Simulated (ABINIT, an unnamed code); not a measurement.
# SnAs: vibrational entropy S against temperature, fitted and tested on a withheld row

The database entry behind the starting cell differs from later determinations by our own check (an axis about 0.7 % short against later determinations), so it need not match the best structure at ambient conditions.

System: SnAs, 1 Sn and 1 As in the cell, space group Fm-3m. Cell as run: a = 4.110, b = 4.110, c = 4.110 Å, angles 60.0, 60.0, 60.0°, 2 atoms.

Method: DFT PBE, scalar-relativistic, plane waves, PseudoDojo norm-conserving pseudopotentials (ABINIT 10.8.3). Settings shared by all rows: cutoff 38 Ha, 8×8×8 k-mesh, nonlocal form Legendre, Gaussian occupations, smearing width 0.01 Ha, 4×4×4 q-mesh, DOS mesh 13×13×13. The base run prints -0.77 GPa, mostly the error of a finite basis; the relaxation, with a smoothed and higher cutoff, had brought the cell to rest. λ is 0.52 by tetrahedra on the dense mesh and 0.56 by the unnamed code's sums without a broadening; neither is converged in the meshes. ABINIT PseudoDojo and the unnamed code, library NC differ by 0.6 cm⁻¹ in the root mean square and by 1.1 cm⁻¹ at most, 0.8 % of the highest mode compared (acoustic modes at Γ left out; ABINIT's values are those before the sum rule); the two use different potentials, and the cell was not relaxed for the second set. The cutoff lies under the value recommended for these files.

Harmonic thermodynamic functions per atom, summed over the density of states scaled to three modes an atom; melting is ignored.

Computed values, one withheld:

```tsv
temperature (K)	vibrational entropy S (J/mol-atom/K)
0	0.00
50	7.65
100	20.03
200	35.81
300	45.63
400	52.70
500	58.22
600	?
700	66.56
800	69.89
900	72.82
1000	75.44
```

Q: What vibrational entropy S should the row at temperature = 600 K hold? Fit a suitable law to the other rows.

**Law.** At high temperature the harmonic entropy is S = 3R [ln(T/θ₀) + 1] + b/T², with kθ₀ the geometric mean of ħω, so S − 3R ln T is a straight line in 1/T² (3R = 24.943 J/(mol K), T in K). Only rows from 300 K up are used. In symbols, S − 3R ln T = c0 + c1 (10⁴/T²), with vibrational entropy S in J/mol-atom/K.

**Fit.** Least squares on 7 rows: the means are 0.0388556 for 10⁴/T² and -96.7991 for S − 3R ln T; the sums about the means are Sxx = 0.00819644 and Sxy = 0.0178988. So c1 = Sxy/Sxx = 2.1837 and c0 = -96.7991 − c1 × 0.0388556 = -96.8839.

```tsv
temperature (K)	10⁴/T²	S − 3R ln T	computed	fit	computed − fit
300	0.11111	-96.6417	45.63	45.630	0.000
400	0.0625	-96.7475	52.70	52.700	0.000
500	0.04	-96.7935	58.22	58.217	0.003
700	0.020408	-96.8462	66.56	66.567	-0.007
800	0.015625	-96.8469	69.89	69.887	0.003
900	0.012346	-96.8549	72.82	72.818	0.002
1000	0.01	-96.8629	75.44	75.441	-0.001
```

The intercept is 3R (1 − ln θ₀), so θ₀ = exp(1 − c0/3R) = 132 K, or 91.9 cm⁻¹.

**Prediction.** At temperature = 600 K, 10⁴/T² = 0.027778, the fit gives S − 3R ln T = -96.8232, so the law predicts 62.738 J/mol-atom/K. The computed value is 62.74 J/mol-atom/K, within one unit of its last digit of the prediction. The row lies between fitted rows, so this is an interpolation.

Wall times in the study that this comes from, which may hold more runs than are used here (ABINIT, PBE, SnAs, 2 atoms, k-mesh 8×8×8, cutoff 38 Ha), on shared hosts:

| run | q-mesh | hardware | wall time |
| --- | --- | --- | --- |
| single point | – | 16 MPI ranks of Arm Neoverse V2 | 11 s |
| phonons by linear response | 4×4×4 | 16 MPI ranks of Arm Neoverse V2 | 42 min |
| phonon density of states | 4×4×4 | 1 thread of Arm Neoverse V2 | 0.59 s |

Each time is that of one step. Some steps read the files of earlier runs, which need not all be listed here.

[Host names and launcher messages were left out of these logs when they were recorded.]

[Logs are printed without paths, hosts, clocks, repeated set-up lines and the standing remarks that a program may print on its own settings, such as how far it seeks lower states.]

[Hosts, paths, dates, database ids (printed as entryN), source tags and the programs' standing remarks are cut or masked in the printed files.]
